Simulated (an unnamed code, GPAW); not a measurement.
# Polarisability and absorbance of two-dimensional TiS2 (model structure)

Aim: how much light one layer of TiS2 (model structure) absorbs, and at which energies. The structure is a model built here, which may or may not match a known phase. The cell is first relaxed with the unnamed code.

Method: DFT, LDA, plane-wave PAW (GPAW data sets), scalar-relativistic, RPA, optical limit, in GPAW 26.7.0.

## Step 1: Starting point

The cell holds 3 atoms: 1 Ti and 2 S. Cell: a = 3.297 Å, b = 3.297 Å, c = 29.515 Å, α = 90.0°, β = 90.0°, γ = 120.0°. All Se replaced by S in a single layer of TiSe2. Vacuum lies along c. The height across the vacuum is the one that the program set for its solve, not the one typed.

## Step 2: Relaxation

The structure was built or cut out here, so it is relaxed before any spectrum is computed.

This step: DFT, LDA, plane-wave PAW, default files, scalar-relativistic, relaxation (unnamed code).

File input.yaml:

```yaml
crystal:
  lattice:
    - [3.2973200032, 0.0, 0.0]
    - [-1.6486600016, 2.8555628872, 0.0]
    - [0.0, 0.0, 19.0644416]
  atoms:
    - { symbol: Ti, position: [0.3333333333, 0.6666666667, 0.5] }
    - { symbol: S, position: [0.0, 0.0, 0.57494559] }
    - { symbol: S, position: [0.6666666667, 0.3333333333, 0.42505441] }
  periodic: [true, true, false]
kpoints:
  mp_grid: { grid: [8, 8, 1] }
scf:
  occupations: { method: fermi_dirac, width: 0.05 }
hamiltonian:
  xc: lda
output:
  forces: true
  stress: true
relax:
  f_tol: 0.02
  max_steps: 50
  cell: {}
```

Command:

```
> dft run input.yaml --threads 1 --pin off --max-ram 4096MiB --backend cpu --events-out ev --progress --plain --runs-dir out
```

Numbers of over 12 decimals in the logs are rounded to 6 here.

The program printed:

```text
Warning: crystal.periodic: the lattice vector that does not repeat stood 0.000° off the slab's normal, 19.064 Å along it as the deck builds it. The run solves the slab on a vector along the normal, 29.515 Å long, with every atom where it was (on the deck's vector they left 16.21 Å outside them, and the widest stretch free of ions among them is 1.43 Å). A fractional position that the run reports is one of the run's ce [...]
crystal.periodic: the lattice vector that does not repeat stood 0.000° off the slab's normal, 19.064 Å along it as the deck builds it. The run solves the slab on a vector along the normal, 29.515 Å long, with every atom where it was (on the deck's vector they left 16.21 Å outside them, and the widest stretch free of ions among them is 1.43 Å). A fractional position that the run reports is one of the run's cell, which [...]
Engine: dft, aarch64-unknown-linux-gnu
Pseudopotentials: kind: paw
Pseudopotential: Ti, paw, valence charge 12, recommended cutoff 420 eV (normal), Ti.paw
Pseudopotential: S, paw, valence charge 6, recommended cutoff 420 eV (normal), S.paw
Functional definition: SPW92
  exchange = slater_x
  correlation = pw_c
Crystal: 3 atoms, lattice volume = 277.906 Å³
Basis set: ecut = 420 eV, 5535 PW (Γ)
Bands: 16, of which v1, the nominal top of the filled ones, is band 12 counted from 1 (11 counted from 0)
Symmetry: 12 space group operations
Space group: P-3m1 (ITA 164), of the structure as read, at distance tolerance 6.5e-5 Å
k-points: 10 of 64
Non-local potential: Ti, projectors of the file, l = 0: 3, l = 1: 2, l = 2: 3, l = 3: 1
Non-local potential: S, projectors of the file, l = 0: 2, l = 1: 2, l = 2: 2
PAW form: soft (Blöchl's): semilocal exchange-correlation on the pseudo side does not see the compensation charge
PAW frozen core: Ti, regenerated for the run's functional, and the local potential with it (the file was generated under x = pbe(κ = 0.804, μ = 0.219515), c = pbe(β = 0.066725))
PAW frozen core: S, regenerated for the run's functional, and the local potential with it (the file was generated under x = pbe(κ = 0.804, μ = 0.219515), c = pbe(β = 0.066725))
PAW one-centre angular grid: Ti, 590 points (default); XC on 64 Gauss nodes
PAW one-centre angular grid: S, 110 points (default); XC on 64 Gauss nodes
Initial density: superposition of atomic densities (neutral atoms: chi_scale 0, normalization atom), corrected by the library's trained network
Initial wavefunctions: pseudopotential atomic-orbital guess
Functional: x = slater, c = lda
SCF iter   1: F=—  HF=-4193.315230 eV  |F-HF|=—  |Δ(HF+E_count)|=         —  Δρ=3.35e-3  dr2=4.95e-2  ethr=1.77e-3  ⟨swp⟩=12.3  Hψ=1392  notcnv=0
preconditioner: auto → LDOS  [insulator: Δε(μ)=0.398 eV  Ē_g=7.142 eV  σ=0.050 eV  W_gap=0.52  n_scr=16 (ndim 8)  ℏωp=8.9 eV  f_vac=0.771  D(μ)=0.79/eV (n_scr^D=6)  ε∞_Penn≈2.6  β→1.0]
SCF iter   2: F=—  HF=-4193.320198 eV  |F-HF|=—  |Δ(HF+E_count)|=   4.97e-3  Δρ=3.85e-3  dr2=8.01e-2  ethr=2.06e-4  ⟨swp⟩=4.0  Hψ=466  notcnv=0
SCF iter   3: F=—  HF=-4193.308910 eV  |F-HF|=—  |Δ(HF+E_count)|=   1.13e-2  Δρ=6.03e-4  dr2=1.70e-3  ethr=2.06e-4  ⟨swp⟩=2.2  Hψ=261  notcnv=0
SCF iter   4: F=—  HF=-4193.309062 eV  |F-HF|=—  |Δ(HF+E_count)|=   1.52e-4  Δρ=1.36e-4  dr2=8.48e-5  ethr=7.09e-6  ⟨swp⟩=3.2  Hψ=305  notcnv=0
SCF iter   5: F=—  HF=-4193.308970 eV  |F-HF|=—  |Δ(HF+E_count)|=   9.15e-5  Δρ=2.55e-5  dr2=9.34e-7  ethr=3.53e-7  ⟨swp⟩=2.8  Hψ=292  notcnv=0
SCF iter   6: F=—  HF=-4193.308971 eV  |F-HF|=—  |Δ(HF+E_count)|=   7.86e-7  Δρ=5.68e-6  dr2=1.52e-7  ethr=4.17e-10  ⟨swp⟩=8.0  Hψ=867  notcnv=0
SCF iter   7: F=-4193.308971 eV  HF=-4193.308971 eV  |F-HF|=3.91e-9  |Δ(HF+E_count)|=   3.13e-8  Δρ=1.73e-6  dr2=5.99e-9  ethr=4.17e-10  ⟨swp⟩=6.0  Hψ=627  notcnv=0
SCF 1 converged in 7 iterations: F = -4193.308971 eV  dr2 = 5.99e-9
  greatest PAW one-centre occupation: 0.999 electrons in one spin orbital (limit 2), on the Ti atom at site 0 (counted from 0), in its partial waves of l = 0
relax step   1: F+E_penalty+E_count = -4193.30897116 eV  Δ(F+E_penalty+E_count) = +0.000e0 eV  max|allowed force component| = 2.159e-2 eV/Å  Δτ_max = 0.0000 Å  P = +0.459 N/m  Ω = 277.906 Å³  fix = [c, alpha, beta]  reactions: c +0.000 N/m  (7 SCF iters, dr2 threshold 1.00e-7 eV, accepted)
Crystal: 3 atoms, lattice volume = 280.432 Å³
Basis set: ecut = 420 eV, 5583 PW (Γ)
Initial density: handed on by an earlier stage of this run
Initial wavefunctions: those handed on with the density
iter 1 solved again at ethr=2.68e-6 eV; its pass at ethr=3.10e-3 eV (dr2=6.44e-4 eV) is discarded
SCF iter   1: F=—  HF=-4193.310351 eV  |F-HF|=—  |Δ(HF+E_count)|=         —  Δρ=2.75e-4  dr2=4.10e-4  ethr=2.68e-6  ⟨swp⟩=4.5  Hψ=1595  notcnv=0
preconditioner: auto → LDOS  [insulator: Δε(μ)=0.499 eV  Ē_g=7.182 eV  σ=0.050 eV  W_gap=0.53  n_scr=16 (ndim 8)  ℏωp=8.9 eV  f_vac=0.771  D(μ)=0.80/eV (n_scr^D=6)  ε∞_Penn≈2.5  β→1.0]
SCF iter   2: F=—  HF=-4193.310326 eV  |F-HF|=—  |Δ(HF+E_count)|=   2.47e-5  Δρ=1.97e-4  dr2=3.15e-4  ethr=1.71e-6  ⟨swp⟩=3.4  Hψ=304  notcnv=0
SCF iter   3: F=—  HF=-4193.310242 eV  |F-HF|=—  |Δ(HF+E_count)|=   8.43e-5  Δρ=4.45e-5  dr2=9.44e-6  ethr=1.31e-6  ⟨swp⟩=2.6  Hψ=266  notcnv=0
SCF iter   4: F=—  HF=-4193.310163 eV  |F-HF|=—  |Δ(HF+E_count)|=   7.92e-5  Δρ=1.18e-5  dr2=8.19e-7  ethr=3.93e-8  ⟨swp⟩=3.0  Hψ=316  notcnv=0
SCF iter   5: F=-4193.310163 eV  HF=-4193.310163 eV  |F-HF|=3.24e-8  |Δ(HF+E_count)|=   8.60e-9  Δρ=4.46e-6  dr2=5.37e-8  ethr=1.25e-9  ⟨swp⟩=6.7  Hψ=717  notcnv=0
SCF 2 converged in 5 iterations: F = -4193.310163 eV  dr2 = 5.37e-8
relax step   2: F+E_penalty+E_count = -4193.31016287 eV  Δ(F+E_penalty+E_count) = -1.192e-3 eV  max|allowed force component| = 4.020e-2 eV/Å  Δτ_max = 0.0106 Å  P = +0.095 N/m  Ω = 280.432 Å³  energy of the carried Pulay correction = -7.958e-5 eV  fix = [c, alpha, beta]  reactions: c +0.000 N/m  (5 SCF iters, dr2 threshold 3.00e-7 eV, accepted)
Crystal: 3 atoms, lattice volume = 280.534 Å³
iter 1 solved again at ethr=8.86e-7 eV; its pass at ethr=3.10e-3 eV (dr2=2.13e-4 eV) is discarded
SCF iter   1: F=—  HF=-4193.310386 eV  |F-HF|=—  |Δ(HF+E_count)|=         —  Δρ=1.60e-4  dr2=2.09e-4  ethr=8.86e-7  ⟨swp⟩=2.4  Hψ=1275  notcnv=0
preconditioner: auto → LDOS  [insulator: Δε(μ)=0.492 eV  Ē_g=7.174 eV  σ=0.050 eV  W_gap=0.53  n_scr=16 (ndim 8)  ℏωp=8.9 eV  f_vac=0.771  D(μ)=0.80/eV (n_scr^D=6)  ε∞_Penn≈2.5  β→1.0]
SCF iter   2: F=—  HF=-4193.310397 eV  |F-HF|=—  |Δ(HF+E_count)|=   1.19e-5  Δρ=2.28e-4  dr2=3.97e-4  ethr=8.70e-7  ⟨swp⟩=3.1  Hψ=299  notcnv=0
SCF iter   3: F=—  HF=-4193.310359 eV  |F-HF|=—  |Δ(HF+E_count)|=   3.87e-5  Δρ=1.94e-5  dr2=1.68e-6  ethr=8.70e-7  ⟨swp⟩=2.2  Hψ=234  notcnv=0
SCF iter   4: F=—  HF=-4193.310271 eV  |F-HF|=—  |Δ(HF+E_count)|=   8.74e-5  Δρ=5.41e-6  dr2=1.42e-7  ethr=7.01e-9  ⟨swp⟩=3.6  Hψ=334  notcnv=0
SCF iter   5: F=-4193.310271 eV  HF=-4193.310271 eV  |F-HF|=4.68e-9  |Δ(HF+E_count)|=   4.93e-8  Δρ=1.67e-6  dr2=4.97e-9  ethr=4.21e-10  ⟨swp⟩=6.5  Hψ=712  notcnv=0
SCF 3 converged in 5 iterations: F = -4193.310271 eV  dr2 = 4.97e-9
relax step   3: F+E_penalty+E_count = -4193.31027142 eV  Δ(F+E_penalty+E_count) = -1.086e-4 eV  max|allowed force component| = 9.141e-3 eV/Å  Δτ_max = 0.0034 Å  P = -0.037 N/m  Ω = 280.534 Å³  energy of the carried Pulay correction = -8.279e-5 eV  fix = [c, alpha, beta]  reactions: c -0.000 N/m  (5 SCF iters, dr2 threshold 1.01e-7 eV, accepted)
Initial wavefunctions: pseudopotential atomic-orbital guess (no wavefunctions were taken with the density)
iter 1 solved again at ethr=6.13e-7 eV; its pass at ethr=3.10e-3 eV (dr2=1.47e-4 eV) is discarded
SCF iter   1: F=—  HF=-4193.310095 eV  |F-HF|=—  |Δ(HF+E_count)|=         —  Δρ=3.79e-5  dr2=1.01e-7  ethr=6.13e-7  ⟨swp⟩=4.9  Hψ=2027  notcnv=0
eigensolver tolerance schedule: the retry pair's looser diagonalisation over-reported the residual by 1457.32 of it (diagonalisation noise at 0.40 of the residual, at the tolerance the schedule requests for it); recorded, not acted on — ethr = c·dr2/N_el stays at c = 1.0e-1
preconditioner: auto → LDOS  [insulator: Δε(μ)=0.491 eV  Ē_g=7.170 eV  σ=0.050 eV  W_gap=0.53  n_scr=16 (ndim 8)  ℏωp=8.9 eV  f_vac=0.771  D(μ)=0.80/eV (n_scr^D=6)  ε∞_Penn≈2.5  β→1.0]
SCF iter   2: F=—  HF=-4193.310360 eV  |F-HF|=—  |Δ(HF+E_count)|=   2.65e-4  Δρ=2.20e-6  dr2=5.01e-8  ethr=4.20e-10  ⟨swp⟩=5.1  Hψ=513  notcnv=0
SCF iter   3: F=—  HF=-4193.310360 eV  |F-HF|=—  |Δ(HF+E_count)|=   2.99e-7  Δρ=1.65e-6  dr2=2.58e-8  ethr=2.09e-10  ⟨swp⟩=2.2  Hψ=229  notcnv=0
SCF iter   4: F=—  HF=-4193.310360 eV  |F-HF|=—  |Δ(HF+E_count)|=   2.44e-7  Δρ=4.00e-7  dr2=1.81e-9  ethr=1.07e-10  ⟨swp⟩=2.5  Hψ=229  notcnv=0
SCF iter   5: F=—  HF=-4193.310360 eV  |F-HF|=—  |Δ(HF+E_count)|=   4.80e-8  Δρ=2.94e-7  dr2=3.78e-10  ethr=7.55e-12  ⟨swp⟩=3.1  Hψ=296  notcnv=0
SCF iter   6: F=-4193.310360 eV  HF=-4193.310360 eV  |F-HF|=1.78e-10  |Δ(HF+E_count)|=   1.35e-9  Δρ=5.53e-8  dr2=8.30e-12  ethr=1.00e-12  ⟨swp⟩=8.3  Hψ=1096  notcnv=0
SCF 4 converged in 6 iterations: F = -4193.310360 eV  dr2 = 8.30e-12
relax step   4: F+E_penalty+E_count = -4193.31035985 eV  Δ(F+E_penalty+E_count) = -8.842e-5 eV  max|allowed force component| = 9.150e-3 eV/Å  Δτ_max = 0.0000 Å  P = -0.035 N/m  Ω = 280.534 Å³  fix = [c, alpha, beta]  reactions: c -0.000 N/m  stress off target by 3.47e-2 N/m on what of the cell is left free  SCF on the basis re-selected at this cell (its energy is not comparable with the rows above)  (6 SCF iters)
basis re-selected at this cell: Δ(F+E_penalty+E_count) = -8.842e-5 eV, ΔP = +0.002 N/m vs the last step (what re-selecting the basis moved, of the pressure what is left beyond the Pulay correction that the steps carried, after the strain that the cell walked since its last selection, with what the two solves' SCF thresholds leave and, on support functions, any second-order correction that the steps lacked; it is no m [...]
SCF converged after 6 iterations
Free energy (F): -4193.310360 eV
Harris-Foulkes:  -4193.310360 eV  (|F-HF|=1.78e-10)
Internal energy: -4193.304044 eV  (E = F + TS)
E sigma→0 (E₀):  -4193.307202 eV
Entropy (-TS):   -0.006316 eV (-2.105 meV/atom)
Fermi energy:    -5.950263 eV
--- Per-component energies (eV) ---
  E_band       = -540.547397
  E_kinetic    = 488.421582
  E_local      = -34534.688122  (includes V_loc(G=0)·N_el)
  E_nonlocal   = 68.896056
  E_hartree    = 16958.281892
  E_xc         = -290.502554
  E_vxc        = -298.800867  (∫ρ·V_xc dr)
  E_paw        = -2135.558261  (= ΣΔE_a)
  E_vpaw       = -180.939764  (= ΣTr[D̂ρ^β])
  E_aug_tail   = 0.000111  (compensation charges beyond the density's cutoff)
  E_ewald      = 15251.212906
  E_core_change = 0.632345  (= ΣΔE_core)
  E_smearing   = -0.006316  (= −TS)
  E_closure    = -0.000000  (closes the sum)
  Σ components = -4193.310360   (vs F -4193.310360, Δ=0.00e0)
--- Forces (eV/Å), atoms counted from 1 ---
  atom   1  Ti     0.00000000     0.00000000     0.00000000
  atom   2  S      0.00000000     0.00000000    -0.00915027
  atom   3  S     -0.00000000    -0.00000000     0.00915027
  max |Σ_I F_I| component: 4.63e-18 eV/Å
--- 2D stress c σ (N/m, compression-positive) ---
       -0.034707      -0.000000       0.000000
        0.000000      -0.034707      -0.000000
        0.000000      -0.000000      -0.000000
  P = ½ c Tr σ = -0.0347 N/m
--- Relaxed structure (3 steps of the walk, 3 accepted, 1 SCFs on fresh bases) ---
  F+E_penalty+E_count = -4193.31035985 eV   max|allowed force component| = 9.150e-3 eV/Å   (the final SCF, on the basis selected at the relaxed cell)
  cell:  # Å, volume = 280.5345 Å³
    - [3.312875, 0.0, 0]
    - [-1.656437, 2.869034, 0]
    - [0, 0, 29.515183]
  atoms:
    - { symbol: Ti, position: [0.333333, 0.666667, 0.322960] }
    - { symbol: S, position: [-2.790548155173971e-19, 0, 0.371126] }
    - { symbol: S, position: [0.666667, 0.333333, 0.274794] }
```

It took 8.1 s on 1 thread of Arm Neoverse V2, shared host; peak memory 0.41 GiB.

With the open boundary the program solves in a cell lengthened to 29.5 Å along the normal; volumes below are of that cell.

Relaxation path:

```
step  energy less that of the first step (eV)  largest force component (eV/Å)  volume (Å³)
   1                                   0.0000                          0.0216       277.91
   2                                  -0.0012                          0.0402       280.43
   3                                  -0.0013                          0.0091       280.53
  4*                                  -0.0014                          0.0092       280.53
```

Relaxation steps marked * repeat the geometry before them on a plane-wave basis chosen anew for their cell, so energy and pressure can jump there.

The run keeps the 12 symmetry operations that it works with, so distortions that break them were not tested.

```
cell as run  before  after  change
      a (Å)   3.297  3.313  +0.5 %
      b (Å)   3.297  3.313  +0.5 %
```

The relaxed structure:

```xyz
3
Lattice="3.3129 0.0000 0.0000 -1.6564 2.8690 0.0000 0.0000 0.0000 29.5152" Properties=species:S:1:pos:R:3
Ti    0.0000    1.9127    9.5322
S     0.0000    0.0000   10.9538
S     1.6564    0.9563    8.1106
```

The relaxation ends with a largest force component of 0.0092 eV/Å.

[end of part 1 of 2]

[Machine, clock and banner lines and Python warnings are left out of the logs.]

[Logs are printed without paths, hosts, clocks, repeated set-up lines and the standing remarks that a program may print on its own settings, such as how far it seeks lower states.]

[Hosts, paths, dates, database ids (printed as entryN), source tags and the programs' standing remarks are cut or masked in the printed files.]
